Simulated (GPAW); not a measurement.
**Cost against accuracy in the optics of BaF2 (Frankdicksonite)**

Aim: to see which settings the spectrum of BaF2 (Frankdicksonite) depends on, and what each costs.

Calculated with GPAW 26.7.0; DFT, PBE, plane-wave PAW (GPAW data sets), scalar-relativistic, RPA, optical limit.

Report form: the programs' logs are mostly left out.

### 1. The starting structure

It takes space group Fm-3m (No. 225, cubic). Conventional cell: a = 6.200 Å, b = 6.200 Å, c = 6.200 Å, α = 90.00°, β = 90.00°, γ = 90.00°. Nearest to Ba lie 8 F at 2.68 Å. Nearest to F lie 4 Ba at 2.68 Å. Farther neighbours and most contacts between anions are not listed.

Coordinates:

```
Ba F
1.0
     0.00000    3.10005    3.10005
     3.10005    0.00000    3.10005
     3.10005    3.10005    0.00000
Ba F
1 2
Direct
  0.00000 0.00000 0.00000
  0.75000 0.75000 0.75000
  0.25000 0.25000 0.25000
```

### 2. Bands for the response

At the fixed density, many empty bands are solved on the mesh of the response, since the spectrum sums over them.

This step: DFT, PBE, plane-wave PAW (GPAW data sets), scalar-relativistic, bands at fixed density (GPAW 26.7.0).

Contents of nscf.py:

```python
from ase.dft.bandgap import bandgap
from gpaw import GPAW, FermiDirac

calc = GPAW('gs.gpw').fixed_density(kpts={'size': (9, 9, 9), 'gamma': True}, nbands=52, convergence={'bands': 46},
                                    occupations=FermiDirac(0.001), txt='nscf.txt')
print('gap (eV)', bandgap(calc, output=None)[0])
print('direct gap (eV)', bandgap(calc, direct=True, output=None)[0])
print('top band over the Fermi level (eV)', min(calc.get_eigenvalues(kpt=k)[45] for k in range(len(calc.get_ibz_k_points()))) - calc.get_fermi_level())
calc.write('full.gpw', mode='all')
```

Started as:

```console
$ OMP_NUM_THREADS=1 python nscf.py
```

Elapsed: 90 s, on 1 thread of Arm Neoverse V1, shared host; peak memory 0.22 GiB.

This step gave:

- gap on the k-mesh: 6.779 eV
- direct gap on the mesh: 6.865 eV

### 3. Dielectric function, RPA

Local fields let the induced charge screen the field inside the cell, which as a rule lowers ε, most along directions where the density is uneven.

This step: DFT, PBE, plane-wave PAW (GPAW data sets), scalar-relativistic, RPA, optical limit (GPAW 26.7.0).

Contents of df.py:

```python
from gpaw.response.df import DielectricFunction

df = DielectricFunction('full.gpw', frequencies={'type': 'nonlinear', 'domega0': 0.03, 'omega2': 8},
                        ecut=70,
                        eta=0.12,
                        nbands=46,
                        txt='df.txt')
for direction in ['x']:
    df.get_dielectric_function(xc='RPA', direction=direction, filename=f'df_{direction}.csv')
```

Started as:

```console
$ OMP_NUM_THREADS=1 python df.py
```

It took 13 s on 1 thread; peak memory 0.32 GiB.

Numbers from this step:

| Property | Result |
| --- | --- |
| electronic dielectric constant ε∞, mean over x, y and z (by symmetry where fewer were run) | 2.251 |
| main peak of Im epsilon, first axis | 9.796 eV |

The Im ε, E ∥ x has structure finer than the step of the table below, so its rows give means over 0.5 eV, whole bins alone (the curve runs from 0 to 14.0 eV). Peaks (eV: height): 9.82: 3.82, 11.87: 2.48.

Values under the direct gap are tails of Lorentzian lines. Table of Im ε, E ∥ x by photon energy; means over each step:

| photon energy (eV) | Im ε, E ∥ x |
| --- | --- |
| 0.5 | 0.00100 |
| 1.0 | 0.00204 |
| 1.5 | 0.00313 |
| 2.0 | 0.00432 |
| 2.5 | 0.00567 |
| 3.0 | 0.00722 |
| 3.5 | 0.00908 |
| 4.0 | 0.0114 |
| 4.5 | 0.0144 |
| 5.0 | 0.0184 |
| 5.5 | 0.0244 |
| 6.0 | 0.0345 |
| 6.5 | 0.0602 |
| 7.0 | 0.222 |
| 7.5 | 0.452 |
| 8.0 | 0.788 |
| 8.5 | 1.01 |
| 9.0 | 1.60 |
| 9.5 | 3.13 |
| 10.0 | 3.35 |
| 10.5 | 3.03 |
| 11.0 | 2.05 |
| 11.5 | 1.63 |
| 12.0 | 2.19 |
| 12.5 | 1.34 |
| 13.0 | 0.599 |
| 13.5 | 0.376 |

### 4. Scissors of 2 eV

The gap is opened by hand; the transitions move up and the static response falls.

df.py: that of step 3 with these lines changed.

```diff
@@ -6,2 +6,3 @@
                         nbands=46,
+                        eshift=2,
                         txt='df.txt')
```

Started as:

```console
$ OMP_NUM_THREADS=1 python df.py
```

It took 13 s on 1 thread; peak memory 0.32 GiB.

This step gave:

```
electronic dielectric constant ε∞, mean over x, y and z (by symmetry where fewer were run) : 2.094
main peak of Im epsilon, first axis                                                        : 11.75 eV
```

The Im ε has structure finer than the step of the table below, so its rows give means over 0.25 eV, whole bins alone (the curve runs from 0 to 14.0 eV). Peaks (eV: height): base run 9.820: 3.82, 11.866: 2.48; scissors of 2 eV 11.710: 3.83.

The runs together. The Im ε by photon energy; means over each step:

| photon energy (eV) | base run | scissors of 2 eV |
| --- | --- | --- |
| 0.25 | 5.0e-4 | 3.0e-4 |
| 0.50 | 0.00100 | 6.0e-4 |
| 0.75 | 0.00151 | 9.0e-4 |
| 1.00 | 0.00203 | 0.00121 |
| 1.25 | 0.00257 | 0.00153 |
| 1.50 | 0.00313 | 0.00185 |
| 1.75 | 0.00371 | 0.00218 |
| 2.00 | 0.00432 | 0.00252 |
| 2.25 | 0.00497 | 0.00288 |
| 2.50 | 0.00566 | 0.00324 |
| 2.75 | 0.00640 | 0.00363 |
| 3.00 | 0.00721 | 0.00404 |
| 3.25 | 0.00809 | 0.00447 |
| 3.50 | 0.00906 | 0.00493 |
| 3.75 | 0.0101 | 0.00543 |
| 4.00 | 0.0114 | 0.00595 |
| 4.25 | 0.0127 | 0.00652 |
| 4.50 | 0.0143 | 0.00715 |
| 4.75 | 0.0162 | 0.00782 |
| 5.00 | 0.0183 | 0.00856 |
| 5.25 | 0.0210 | 0.00939 |
| 5.50 | 0.0243 | 0.0103 |
| 5.75 | 0.0285 | 0.0113 |
| 6.00 | 0.0341 | 0.0125 |
| 6.25 | 0.0425 | 0.0138 |
| 6.50 | 0.0574 | 0.0154 |
| 6.75 | 0.0973 | 0.0172 |
| 7.00 | 0.203 | 0.0194 |
| 7.25 | 0.356 | 0.0219 |
| 7.50 | 0.415 | 0.0252 |
| 7.75 | 0.683 | 0.0294 |
| 8.00 | 0.747 | 0.0350 |
| 8.25 | 0.971 | 0.0434 |
| 8.50 | 0.955 | 0.0583 |
| 8.75 | 1.23 | 0.0987 |
| 9.00 | 1.59 | 0.205 |
| 9.25 | 2.08 | 0.356 |
| 9.50 | 3.21 | 0.415 |
| 9.75 | 3.79 | 0.684 |
| 10.00 | 3.28 | 0.751 |
| 10.25 | 3.14 | 0.970 |
| 10.50 | 3.06 | 0.960 |
| 10.75 | 2.60 | 1.23 |
| 11.00 | 2.00 | 1.60 |
| 11.25 | 1.67 | 2.09 |
| 11.50 | 1.50 | 3.20 |
| 11.75 | 2.14 | 3.80 |
| 12.00 | 2.28 | 3.30 |
| 12.25 | 1.74 | 3.14 |
| 12.50 | 1.36 | 3.07 |
| 12.75 | 0.919 | 2.60 |
| 13.00 | 0.591 | 2.02 |
| 13.25 | 0.379 | 1.67 |
| 13.50 | 0.367 | 1.53 |
| 13.75 | 0.455 | 2.14 |

ε∞ goes from 2.25 to 2.09 and the main peak goes from 9.80 to 11.7 eV, at about the same cost with the bands' step included (this step alone took 13 s, against 13 s).

### 5. Scissors of 3 eV

df.py: that of step 4 with these lines changed.

```diff
@@ -6,3 +6,3 @@
                         nbands=46,
-                        eshift=2,
+                        eshift=3,
                         txt='df.txt')
```

Started as:

```console
$ OMP_NUM_THREADS=1 python df.py
```

Run time: 13 s. Hardware: 1 thread; peak memory 0.32 GiB.

Numbers from this step:

```
electronic dielectric constant ε∞, mean over x, y and z (by symmetry where fewer were run) : 2.031
main peak of Im epsilon, first axis                                                        : 12.80 eV
```

The Im ε has structure finer than the step of the table below, so its rows give means over 0.5 eV, whole bins alone (the curve runs from 0 to 14.0 eV). Peaks (eV: height): base run 9.82: 3.82, 11.87: 2.48; scissors of 3 eV 12.83: 3.83.

The runs together. Table of Im ε by photon energy; means over each step:

| photon energy (eV) | base run | scissors of 3 eV |
| --- | --- | --- |
| 0.5 | 0.00100 | 4.8e-4 |
| 1.0 | 0.00204 | 9.7e-4 |
| 1.5 | 0.00313 | 0.00148 |
| 2.0 | 0.00432 | 0.00201 |
| 2.5 | 0.00567 | 0.00257 |
| 3.0 | 0.00722 | 0.00318 |
| 3.5 | 0.00908 | 0.00385 |
| 4.0 | 0.0114 | 0.00460 |
| 4.5 | 0.0144 | 0.00545 |
| 5.0 | 0.0184 | 0.00643 |
| 5.5 | 0.0244 | 0.00759 |
| 6.0 | 0.0345 | 0.00898 |
| 6.5 | 0.0602 | 0.0107 |
| 7.0 | 0.222 | 0.0129 |
| 7.5 | 0.452 | 0.0158 |
| 8.0 | 0.788 | 0.0197 |
| 8.5 | 1.01 | 0.0256 |
| 9.0 | 1.60 | 0.0357 |
| 9.5 | 3.13 | 0.0614 |
| 10.0 | 3.35 | 0.223 |
| 10.5 | 3.03 | 0.455 |
| 11.0 | 2.05 | 0.790 |
| 11.5 | 1.63 | 1.01 |
| 12.0 | 2.19 | 1.61 |
| 12.5 | 1.34 | 3.13 |
| 13.0 | 0.599 | 3.36 |
| 13.5 | 0.376 | 3.04 |

ε∞ goes from 2.25 to 2.03 and the main peak goes from 9.80 to 12.8 eV, at about the same cost with the bands' step included (this step alone took 13 s, against 13 s).

### 6. ALDA kernel

ALDA on top of RPA lets exchange and correlation respond too.

This step: DFT, PBE, plane-wave PAW (GPAW data sets), scalar-relativistic, linear-response TDDFT with the ALDA kernel, optical limit (GPAW 26.7.0).

Contents of df.py:

```python
from gpaw.response.df import DielectricFunction

df = DielectricFunction('full.gpw', frequencies={'type': 'nonlinear', 'domega0': 0.03, 'omega2': 8},
                        ecut=70,
                        eta=0.12,
                        nbands=46,
                        txt='df.txt')
for direction in ['x']:
    df.get_dielectric_function(xc='ALDA', direction=direction, filename=f'df_{direction}.csv')
```

Started as:

```console
$ OMP_NUM_THREADS=1 python df.py
```

Run time: 16 s. Hardware: 1 thread; peak memory 0.96 GiB.

This step gave:

| Quantity | Value |
| --- | --- |
| electronic dielectric constant ε∞, mean over x, y and z (by symmetry where fewer were run) | 2.308 |
| main peak of Im epsilon, first axis | 9.625 eV |

The Im ε has structure finer than the step of the table below, so its rows give means over 0.25 eV, whole bins alone (the curve runs from 0 to 14.0 eV). Peaks (eV: height): base run 9.820: 3.82, 11.866: 2.48; ALDA kernel 9.617: 4.12, 11.866: 2.53.

The runs together. Table of Im ε by photon energy; means over each step:

| photon energy (eV) | base run | ALDA kernel |
| --- | --- | --- |
| 0.25 | 5.0e-4 | 5.3e-4 |
| 0.50 | 0.00100 | 0.00107 |
| 0.75 | 0.00151 | 0.00161 |
| 1.00 | 0.00203 | 0.00217 |
| 1.25 | 0.00257 | 0.00274 |
| 1.50 | 0.00313 | 0.00333 |
| 1.75 | 0.00371 | 0.00396 |
| 2.00 | 0.00432 | 0.00461 |
| 2.25 | 0.00497 | 0.00530 |
| 2.50 | 0.00566 | 0.00604 |
| 2.75 | 0.00640 | 0.00685 |
| 3.00 | 0.00721 | 0.00771 |
| 3.25 | 0.00809 | 0.00866 |
| 3.50 | 0.00906 | 0.00971 |
| 3.75 | 0.0101 | 0.0109 |
| 4.00 | 0.0114 | 0.0122 |
| 4.25 | 0.0127 | 0.0137 |
| 4.50 | 0.0143 | 0.0154 |
| 4.75 | 0.0162 | 0.0174 |
| 5.00 | 0.0183 | 0.0198 |
| 5.25 | 0.0210 | 0.0228 |
| 5.50 | 0.0243 | 0.0264 |
| 5.75 | 0.0285 | 0.0311 |
| 6.00 | 0.0341 | 0.0375 |
| 6.25 | 0.0425 | 0.0471 |
| 6.50 | 0.0574 | 0.0642 |
| 6.75 | 0.0973 | 0.111 |
| 7.00 | 0.203 | 0.236 |
| 7.25 | 0.356 | 0.414 |
| 7.50 | 0.415 | 0.494 |
| 7.75 | 0.683 | 0.814 |
| 8.00 | 0.747 | 0.884 |
| 8.25 | 0.971 | 1.13 |
| 8.50 | 0.955 | 1.10 |
| 8.75 | 1.23 | 1.44 |
| 9.00 | 1.59 | 1.80 |
| 9.25 | 2.08 | 2.41 |
| 9.50 | 3.21 | 3.64 |
| 9.75 | 3.79 | 3.93 |
| 10.00 | 3.28 | 3.18 |
| 10.25 | 3.14 | 3.05 |
| 10.50 | 3.06 | 2.91 |
| 10.75 | 2.60 | 2.44 |
| 11.00 | 2.00 | 1.87 |
| 11.25 | 1.67 | 1.54 |
| 11.50 | 1.50 | 1.51 |
| 11.75 | 2.14 | 2.24 |
| 12.00 | 2.28 | 2.27 |
| 12.25 | 1.74 | 1.69 |
| 12.50 | 1.36 | 1.31 |
| 12.75 | 0.919 | 0.879 |
| 13.00 | 0.591 | 0.567 |
| 13.25 | 0.379 | 0.371 |
| 13.50 | 0.367 | 0.365 |
| 13.75 | 0.455 | 0.461 |

ε∞ goes from 2.25 to 2.31 and the main peak goes from 9.80 to 9.62 eV, at about the same cost with the bands' step included (this step alone took 16 s, against 13 s).

### 7. ALDA kernel with scissors of 0.5 eV

df.py: that of step 6 with these lines changed.

```diff
@@ -6,2 +6,3 @@
                         nbands=46,
+                        eshift=0.5,
                         txt='df.txt')
```

Started as:

```console
$ OMP_NUM_THREADS=1 python df.py
```

Run time: 16 s. Hardware: 1 thread; peak memory 0.96 GiB.

Numbers from this step:

| Property | Result |
| --- | --- |
| electronic dielectric constant ε∞, mean over x, y and z (by symmetry where fewer were run) | 2.261 |
| main peak of Im epsilon, first axis | 10.12 eV |

The Im ε has structure finer than the step of the table below, so its rows give means over 0.5 eV, whole bins alone (the curve runs from 0 to 14.0 eV). Peaks (eV: height): base run 9.82: 3.82, 11.87: 2.48; ALDA kernel with scissors of 0.5 eV 10.10: 4.12, 12.34: 2.50.

The runs together. Table of Im ε by photon energy; means over each step:

| photon energy (eV) | base run | ALDA kernel with scissors of 0.5 eV |
| --- | --- | --- |
| 0.5 | 0.00100 | 9.3e-4 |
| 1.0 | 0.00204 | 0.00188 |
| 1.5 | 0.00313 | 0.00289 |
| 2.0 | 0.00432 | 0.00398 |
| 2.5 | 0.00567 | 0.00518 |
| 3.0 | 0.00722 | 0.00656 |
| 3.5 | 0.00908 | 0.00818 |
| 4.0 | 0.0114 | 0.0101 |
| 4.5 | 0.0144 | 0.0126 |
| 5.0 | 0.0184 | 0.0158 |
| 5.5 | 0.0244 | 0.0202 |
| 6.0 | 0.0345 | 0.0268 |
| 6.5 | 0.0602 | 0.0382 |
| 7.0 | 0.222 | 0.0678 |
| 7.5 | 0.452 | 0.258 |
| 8.0 | 0.788 | 0.538 |
| 8.5 | 1.01 | 0.930 |
| 9.0 | 1.60 | 1.17 |
| 9.5 | 3.13 | 1.83 |
| 10.0 | 3.35 | 3.50 |
| 10.5 | 3.03 | 3.29 |
| 11.0 | 2.05 | 2.89 |
| 11.5 | 1.63 | 1.91 |
| 12.0 | 2.19 | 1.64 |
| 12.5 | 1.34 | 2.20 |
| 13.0 | 0.599 | 1.29 |
| 13.5 | 0.376 | 0.576 |

ε∞ goes from 2.25 to 2.26 and the main peak goes from 9.80 to 10.1 eV, at about the same cost with the bands' step included (this step alone took 16 s, against 13 s). Kernel and scissors change together here, so their effects are mixed.

### 8. ALDA kernel with scissors of 1 eV

df.py: that of step 7 with these lines changed.

```diff
@@ -6,3 +6,3 @@
                         nbands=46,
-                        eshift=0.5,
+                        eshift=1,
                         txt='df.txt')
```

Started as:

```console
$ OMP_NUM_THREADS=1 python df.py
```

Elapsed: 16 s, on 1 thread; peak memory 0.96 GiB.

Read-outs, printed or worked out from the files:

- electronic dielectric constant ε∞, mean over x, y and z (by symmetry where fewer were run): 2.218
- main peak of Im epsilon, first axis: 10.61 eV

The Im ε has structure finer than the step of the table below, so its rows give means over 0.5 eV, whole bins alone (the curve runs from 0 to 14.0 eV). Peaks (eV: height): base run 9.82: 3.82, 11.87: 2.48; ALDA kernel with scissors of 1 eV 10.59: 4.10, 12.83: 2.49.

The runs together. Im ε against photon energy; means over each step:

| photon energy (eV) | base run | ALDA kernel with scissors of 1 eV |
| --- | --- | --- |
| 0.5 | 0.00100 | 8.1e-4 |
| 1.0 | 0.00204 | 0.00165 |
| 1.5 | 0.00313 | 0.00252 |
| 2.0 | 0.00432 | 0.00346 |
| 2.5 | 0.00567 | 0.00449 |
| 3.0 | 0.00722 | 0.00564 |
| 3.5 | 0.00908 | 0.00698 |
| 4.0 | 0.0114 | 0.00856 |
| 4.5 | 0.0144 | 0.0105 |
| 5.0 | 0.0184 | 0.0129 |
| 5.5 | 0.0244 | 0.0161 |
| 6.0 | 0.0345 | 0.0205 |
| 6.5 | 0.0602 | 0.0271 |
| 7.0 | 0.222 | 0.0384 |
| 7.5 | 0.452 | 0.0681 |
| 8.0 | 0.788 | 0.257 |
| 8.5 | 1.01 | 0.539 |
| 9.0 | 1.60 | 0.930 |
| 9.5 | 3.13 | 1.16 |
| 10.0 | 3.35 | 1.83 |
| 10.5 | 3.03 | 3.50 |
| 11.0 | 2.05 | 3.29 |
| 11.5 | 1.63 | 2.89 |
| 12.0 | 2.19 | 1.92 |
| 12.5 | 1.34 | 1.64 |
| 13.0 | 0.599 | 2.20 |
| 13.5 | 0.376 | 1.29 |

ε∞ goes from 2.25 to 2.22 and the main peak goes from 9.80 to 10.6 eV, at about the same cost with the bands' step included (this step alone took 16 s, against 13 s). Kernel and scissors change together here, so their effects are mixed.

### 9. Runs side by side

Times include the step that made the bands; memory is that of the last step alone.

Times are for 1 thread of Arm Neoverse V1, shared host. The runs compared:

| no. | run | electronic dielectric constant ε∞, mean over x, y and z (by symmetry where fewer were run) | main peak of Im epsilon, first axis (eV) | time | memory (GiB) |
| --- | --- | --- | --- | --- | --- |
| 1 | dielectric function, RPA | 2.251 | 9.796 | 1.7 min | 0.32 |
| 2 | scissors of 2 eV | 2.094 | 11.75 | 1.7 min | 0.32 |
| 3 | scissors of 3 eV | 2.031 | 12.80 | 1.7 min | 0.32 |
| 4 | ALDA kernel | 2.308 | 9.625 | 1.8 min | 0.96 |
| 5 | ALDA kernel with scissors of 0.5 eV | 2.261 | 10.12 | 1.8 min | 0.96 |
| 6 | ALDA kernel with scissors of 1 eV | 2.218 | 10.61 | 1.8 min | 0.96 |

### 10. Summary of results

| Quantity | Value |
| --- | --- |
| electronic dielectric constant ε∞, mean over x, y and z (by symmetry where fewer were run) (RPA) | 2.25 |
| main peak of Im epsilon, first axis | 9.80 eV |

In words: ε∞ moves most in “scissors of 3 eV” (-10 %), “scissors of 2 eV” (-7 %) and “ALDA kernel” (+3 %). It changes by under 1 % in “ALDA kernel with scissors of 0.5 eV”. On the mesh the gap is 6.78 eV and the least direct gap 6.87 eV, so on this mesh the band edges lie at different points. Across the runs of step 9 the electronic dielectric constant ε∞, mean over x, y and z (by symmetry where fewer were run) runs from 2.03 (scissors of 3 eV) to 2.31 (ALDA kernel). In the base spectrum excitons and phonon-assisted transitions are missing; PBE gaps are as a rule too small, which pulls the onset down and ε∞ up. Spin-orbit coupling is left out although heavy atoms are present. The sum runs over mesh points, so small or evenly spaced maxima can still be ripples of the mesh. In this version of GPAW the matrix elements of the optical limit are incomplete, which can lower ε − 1 by up to a tenth where first-row anions or d states rule, and shift it by more in d metals.

[Machine, clock and banner lines and Python warnings are left out of the logs.]

[Logs are printed without paths, hosts, clocks, repeated set-up lines and the standing remarks that a program may print on its own settings, such as how far it seeks lower states.]

[Hosts, paths, dates, database ids (printed as entryN), source tags and the programs' standing remarks are cut or masked in the printed files.]
